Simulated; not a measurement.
# Screening in BiTeI (P3m1)

How strongly does BiTeI (P3m1) screen? Routes: perturbation theory, a sum over states and the RPA step of G0W0.

Program: an electronic-structure code. Level of theory: linear response on LDA, plane waves, PAW. Results are calculated unless marked as measured.

This is a report of a sequence of runs, with most program output left out.

In doubt: the program warns that the response may not be converged on this k-mesh (step 2), which bears on dielectric and field responses.

**1. The starting structure**

The structure is trigonal, space group P3m1 (No. 156). Conventional cell: a = 4.339 Å, b = 4.339 Å, c = 6.854 Å, α = 90.00°, β = 90.00°, γ = 120.00°. Bi has 3 Te at 3.02 Å and 3 I at 3.25 Å nearest. Te has 3 Bi at 3.02 Å nearest. I has 3 Bi at 3.25 Å nearest. Farther neighbours and most contacts between anions are not listed.

Coordinates:

```cif
data_structure
_symmetry_space_group_name_H-M 'P3m1'
_symmetry_Int_Tables_number 156
_cell_length_a 4.3391
_cell_length_b 4.3391
_cell_length_c 6.8540
_cell_angle_alpha 90.000
_cell_angle_beta 90.000
_cell_angle_gamma 120.000
_cell_volume 111.76
loop_
_atom_site_label
_atom_site_type_symbol
_atom_site_symmetry_multiplicity
_atom_site_Wyckoff_symbol
_atom_site_fract_x
_atom_site_fract_y
_atom_site_fract_z
_atom_site_occupancy
Bi1 Bi 1 a 0.00000 0.00000 0.92104 1
Te1 Te 1 c 0.66667 0.33333 0.67494 1
I1 I 1 b 0.33333 0.66667 0.22332 1
```

Geometry: measured lattice cell, ions relaxed with LDA; the structure entry is the Materials Project's. The runs that relaxed it are not among those shown. Spin-orbit coupling is left out unless a step names it.

**2. Response to a homogeneous field**

ε∞ sets how strongly the crystal screens. Perturbation theory gives it with local fields and without a sum over empty bands.

This step: dielectric response by perturbation theory, LDA, plane waves, PAW; PAW set soft_1.

Contents of input.yaml:

```yaml
crystal:
  lattice:
    - [4.3391, 0.0, 0.0]
    - [-2.16955, 3.757771, 0.0]
    - [0.0, 0.0, 6.854]
  atoms:
    - { symbol: Bi, position: [0.0, 0.0, 0.921036962] }
    - { symbol: Te, position: [0.6666666667, 0.3333333333, 0.6749445751] }
    - { symbol: I, position: [0.3333333333, 0.6666666667, 0.2233184529] }
kpoints:
  mp_grid: { grid: [6, 6, 4] }
hamiltonian:
  xc: lda
  pseudopotentials: { kind: paw, paw: { folder: soft_1 }, xc_functional: pbe }
scf:
  occupations: { method: fixed }
dielectric: {}
```

On the command line:

```
> dft run input.yaml --threads 3 --pin off --max-ram 92160MiB --backend cuda --events-out ev --progress --plain --runs-dir out --devices 1 --max-vram 13GiB
```

It took 44 s on 1 × NVIDIA H100 80GB HBM3 (shared by 6 runs) with 3 threads of AMD EPYC 7R13 (Zen 3), shared host; peak memory 1.6 GiB.

Numbers from this step:

```yaml
stated_error_of_eps_infinity: 4.9
```

One over ε∞ averages 0.08, well under the quarter of exact exchange in PBE0, which by this rule of thumb may open the gap too far.

High-frequency dielectric tensor:

```
14.56  0.00  0.00
 0.00 14.56  0.00
 0.00  0.00  9.26
```

Born effective charge (e), principal values of the symmetric part by kind of site:

| atom | atoms with these values | low | middle | high | mean |
| --- | --- | --- | --- | --- | --- |
| Bi1 | 1 | 1.72 | 5.50 | 5.50 | 4.24 |
| Te2 | 1 | -2.73 | -2.73 | 0.03 | -1.81 |
| I3 | 1 | -2.76 | -2.76 | -1.75 | -2.43 |

In full for Bi1:

```
5.50 0.00 0.00
0.00 5.50 0.00
0.00 0.00 1.72
```

**3. Independent-particle spectrum**

The independent-particle spectrum shows where the oscillator strength lies, before excitons and local fields.

This step: independent-particle optics on LDA, plane waves, PAW; PAW set soft_1.

Edit input.yaml of step 2 so:

```diff
@@ -16,2 +16,4 @@
   occupations: { method: fixed }
-dielectric: {}
+  n_extra_bands: 76
+output:
+  optics: { e_range: [0, 25], de: 0.1, sigma: 0.2 }
```

The job ended after 3 min (1 × NVIDIA H100 80GB HBM3 (shared by 6 runs) with 3 threads; peak memory 1.5 GiB).

This step gave:

```yaml
eps_infinity_without_local_fields_xx_yy_zz: 15.85, 15.85, 13.83
electrons_in_the_f_sum_xx_yy_zz: 46.84, 46.84, 47.03
bands_in_the_explicit_sum_the_static_value_is_completed_to_all_bands: 100
```

The sum gives ε∞ = 15.85 and 13.83 without local fields.

Independent particles, no local fields, Gaussian width 0.2 eV. Table of ε₂ by photon energy; read off at these points:

| photon energy (eV) | xx=yy | zz |
| --- | --- | --- |
| 0.0 | 0 | 0 |
| 1.0 | 0.188 | 0.206 |
| 2.0 | 18.5 | 8.01 |
| 2.5 | 29.5 | 16.2 |
| 3.0 | 26.7 | 28.7 |
| 3.3 | 20.5 | 30.8 |
| 4.0 | 8.34 | 11.9 |
| 5.0 | 2.52 | 3.74 |
| 6.0 | 2.25 | 1.71 |
| 7.0 | 4.88 | 2.32 |
| 7.2 | 6.32 | 3.06 |
| 8.0 | 3.68 | 4.73 |
| 9.0 | 2.42 | 2.79 |
| 10.0 | 1.91 | 2.03 |
| 11.0 | 1.43 | 1.30 |
| 12.0 | 1.12 | 0.969 |
| 13.0 | 0.817 | 0.779 |
| 14.0 | 0.820 | 0.737 |
| 15.0 | 0.577 | 0.594 |
| 16.0 | 0.371 | 0.317 |
| 17.0 | 0.350 | 0.272 |
| 18.0 | 0.268 | 0.234 |
| 19.0 | 0.205 | 0.206 |
| 20.0 | 0.173 | 0.175 |
| 21.0 | 0.145 | 0.136 |
| 22.0 | 0.123 | 0.114 |
| 23.0 | 0.0961 | 0.0820 |
| 24.0 | 0.107 | 0.122 |
| 25.0 | 0.395 | 0.387 |

Independent particles, no local fields, Gaussian width 0.2 eV. The loss function by photon energy; read off at these points:

| photon energy (eV) | xx=yy | zz |
| --- | --- | --- |
| 0.50 | 0 | 0 |
| 1.00 | 5.1e-4 | 8.0e-4 |
| 1.50 | 0.00668 | 0.00743 |
| 2.00 | 0.0167 | 0.0131 |
| 2.50 | 0.0287 | 0.0245 |
| 3.00 | 0.0373 | 0.0286 |
| 3.50 | 0.0473 | 0.0333 |
| 4.00 | 0.0575 | 0.0469 |
| 4.50 | 0.0879 | 0.0659 |
| 5.00 | 0.141 | 0.0991 |
| 5.50 | 0.340 | 0.162 |
| 6.00 | 0.438 | 0.411 |
| 6.10 | 0.448 | 0.477 |
| 6.50 | 0.353 | 0.455 |
| 7.00 | 0.159 | 0.329 |
| 7.50 | 0.179 | 0.175 |
| 8.00 | 0.228 | 0.205 |
| 8.50 | 0.269 | 0.214 |
| 9.00 | 0.319 | 0.259 |
| 9.50 | 0.380 | 0.334 |
| 10.00 | 0.415 | 0.367 |
| 10.50 | 0.455 | 0.367 |
| 11.00 | 0.522 | 0.435 |
| 11.50 | 0.607 | 0.563 |
| 12.00 | 0.667 | 0.671 |
| 12.50 | 0.830 | 0.879 |
| 13.00 | 1.07 | 1.12 |
| 13.50 | 1.14 | 1.14 |
| 14.00 | 1.12 | 1.21 |
| 14.50 | 1.36 | 1.38 |
| 15.00 | 1.69 | 1.53 |
| 15.50 | 1.99 | 1.97 |
| 15.90 | 2.69 | 2.95 |
| 16.00 | 2.67 | 3.13 |
| 16.30 | 2.57 | 3.34 |
| 16.50 | 2.54 | 3.21 |
| 17.00 | 2.32 | 2.71 |
| 17.50 | 2.27 | 2.18 |
| 18.00 | 2.02 | 1.68 |
| 18.50 | 1.60 | 1.32 |
| 19.00 | 1.24 | 1.11 |
| 19.50 | 0.916 | 0.871 |
| 20.00 | 0.741 | 0.717 |
| 20.50 | 0.607 | 0.619 |
| 21.00 | 0.488 | 0.464 |
| 21.50 | 0.381 | 0.362 |
| 22.00 | 0.325 | 0.303 |
| 22.50 | 0.253 | 0.223 |
| 23.00 | 0.201 | 0.168 |
| 23.50 | 0.146 | 0.126 |
| 24.00 | 0.145 | 0.153 |
| 24.50 | 0.275 | 0.314 |
| 25.00 | 0.490 | 0.499 |

Independent particles, no local fields, Gaussian width 0.2 eV. Table of ε₁ by photon energy:

| photon energy (eV) | xx=yy | zz |
| --- | --- | --- |
| 0.0 | 15.8 | 13.8 |
| 0.5 | 16.4 | 14.2 |
| 1.0 | 19.1 | 16.1 |
| 1.5 | 24.6 | 18.8 |
| 2.0 | 27.7 | 23.4 |
| 2.5 | 12.6 | 20.0 |
| 3.0 | -1.65 | 13.4 |
| 3.5 | -8.23 | -6.46 |
| 4.0 | -8.69 | -10.6 |
| 4.5 | -5.57 | -7.45 |
| 5.0 | -3.38 | -4.87 |
| 5.5 | -1.20 | -2.97 |
| 6.0 | -0.259 | -1.11 |
| 6.5 | 0.996 | 0.445 |
| 7.0 | 2.63 | 1.29 |
| 7.5 | -1.29 | 1.75 |
| 8.0 | -1.62 | -0.853 |
| 8.5 | -1.48 | -1.75 |
| 9.0 | -1.32 | -1.73 |
| 9.5 | -1.02 | -1.29 |
| 10.0 | -0.976 | -1.19 |
| 10.5 | -0.948 | -1.29 |
| 11.0 | -0.832 | -1.14 |
| 11.5 | -0.680 | -0.857 |
| 12.0 | -0.648 | -0.711 |
| 12.5 | -0.519 | -0.521 |
| 13.0 | -0.307 | -0.298 |
| 13.5 | -0.243 | -0.263 |
| 14.0 | -0.251 | -0.254 |
| 14.5 | -0.241 | -0.192 |
| 15.0 | -0.0974 | -0.187 |
| 15.5 | -0.155 | -0.182 |
| 16.0 | 0.0340 | -0.0310 |
| 16.5 | 0.109 | 0.0872 |
| 17.0 | 0.168 | 0.162 |
| 17.5 | 0.202 | 0.229 |
| 18.0 | 0.247 | 0.291 |
| 18.5 | 0.301 | 0.342 |
| 19.0 | 0.351 | 0.379 |
| 19.5 | 0.408 | 0.423 |
| 20.0 | 0.452 | 0.462 |
| 20.5 | 0.488 | 0.487 |
| 21.0 | 0.526 | 0.525 |
| 21.5 | 0.566 | 0.570 |
| 22.0 | 0.602 | 0.603 |
| 22.5 | 0.639 | 0.643 |
| 23.0 | 0.685 | 0.695 |
| 23.5 | 0.747 | 0.766 |
| 24.0 | 0.853 | 0.883 |
| 24.5 | 0.935 | 0.911 |
| 25.0 | 0.806 | 0.791 |

**4. RPA screening from the G0W0 run**

G0W0 replaces the xc potential by the self-energy, built once from these orbitals. Only a window of levels is corrected, while the sums run over the empty bands that the input names. This step takes PAW set soft_1 files.

This step: G0W0 on LDA, plane waves, PAW; PAW set soft_1.

input.yaml, the sections that differ from step 3:

```yaml
kpoints:
  mp_grid: { grid: [6, 6, 2] }
scf:
  occupations: { method: fixed }
gw:
  n_empty_bands: 717
  ecut_chi: 200.0
  qp_bands: [v2, c2]
  qp_kpoints: band_edges
  screening: { model: contour_deformation }
# crystal, hamiltonian: as in step 3
# output: removed
```

The job ended after 72 s (1 × NVIDIA H100 80GB HBM3 (shared by 6 runs) with 3 threads; peak memory 2.6 GiB).

Numbers from this step:

```
bands summed                                 : 741
RPA ε∞ on this mesh (eigenvalues)            : 9.555, 13.93, 13.93
plane waves in the screening matrix          : 711
G0W0 gap on the mesh                         : 1.600 eV
k of the valence top                         : 0, 0, -0.5
k of the conduction bottom                   : 0, 0, -0.5
starting gap on the mesh                     : 1.113 eV
least direct G0W0 gap on the computed points : 1.600 eV
```

The gap on the mesh goes from 1.11 eV to 1.60 eV, a correction of +0.49 eV. Between the two edge states, bare exchange in place of the xc potential would open the gap by 3.93 eV, and correlation takes back 3.44 eV.

Mean over the mesh in bins of 0.25 1/Å. Table of static inverse dielectric function, diagonal by length of q+G:

| length of q+G (Å⁻¹) | static inverse dielectric function, diagonal |
| --- | --- |
| 0.28 | 0.105 |
| 0.52 | 0.179 |
| 0.78 | 0.264 |
| 1.04 | 0.351 |
| 1.28 | 0.440 |
| 1.52 | 0.517 |
| 1.76 | 0.589 |
| 1.99 | 0.649 |
| 2.25 | 0.707 |
| 2.50 | 0.751 |
| 2.77 | 0.791 |
| 3.00 | 0.822 |
| 3.26 | 0.852 |
| 3.50 | 0.878 |
| 3.75 | 0.901 |
| 4.00 | 0.920 |
| 4.25 | 0.934 |
| 4.50 | 0.946 |
| 4.75 | 0.955 |
| 5.00 | 0.962 |
| 5.25 | 0.968 |
| 5.51 | 0.973 |
| 5.76 | 0.977 |
| 6.01 | 0.981 |
| 6.25 | 0.984 |
| 6.50 | 0.987 |
| 6.75 | 0.989 |
| 7.00 | 0.991 |
| 7.18 | 0.992 |

**5. The values together**

Times are wall times on 1 × NVIDIA H100 80GB HBM3 (shared by 6 runs) with 3 threads of AMD EPYC 7R13 (Zen 3), shared host, good to a factor of about two.

| method | mesh | ε∞, low | middle | high | mean | time |
| --- | --- | --- | --- | --- | --- | --- |
| perturbation theory (local fields and xc kernel) | 6×6×4 (response on 144 points) | 9.26 | 14.56 | 14.56 | 12.80 | 44 s |
| sum over states (no local fields) | 6×6×4 | 13.83 | 15.85 | 15.85 | 15.18 | 3 min |
| RPA with local fields, on the GW mesh | 6×6×2 | 9.55 | 13.93 | 13.93 | 12.47 | 72 s |

**6. What came out**

| Item | Value |
| --- | --- |
| perturbation theory (local fields and xc kernel) | 9.26, 14.56, 14.56 |
| sum over states (no local fields) | 13.83, 15.85, 15.85 |
| RPA with local fields, on the GW mesh | 9.55, 13.93, 13.93 |

What this shows: Mean Born effective charge: Bi1 4.24, Te2 -1.81, I3 -2.43 e. The most distinct maxima of the ε₂ (xx=yy) lie at 2.5 and 7.2 eV, the highest at 2.5 eV. The loss function (xx=yy) has its highest peak at 15.9 eV. The sum without local fields gives 15.18 in the mean against 12.80 by perturbation theory; local fields lower ε∞ and the xc kernel gives part of it back, though the sum also carries the error of its own mesh. The RPA values on the 6×6×2 mesh average 0.97 times those of perturbation theory (means 12.47 and 12.80, which can hide unlike anisotropies). Without the xc kernel RPA should lie a little lower, and the mean does, by little. Ions are clamped, so the lattice part of the static constant is not in these numbers.

[Paths, hosts, dates, memory and timing lines, banners, echoed tables and standing remarks are left out of the program output.]

[Logs are printed without paths, hosts, clocks, repeated set-up lines and the standing remarks that a program may print on its own settings, such as how far it seeks lower states.]

[Runs of the session that timed out or met a known fault of the program may be left out.]

[Cells called generated may have been cut or substituted from an entry of the Crystallography Open Database or the Materials Project.]

[Hosts, paths, dates, database ids (printed as entryN), source tags and the programs' standing remarks are cut or masked in the printed files.]
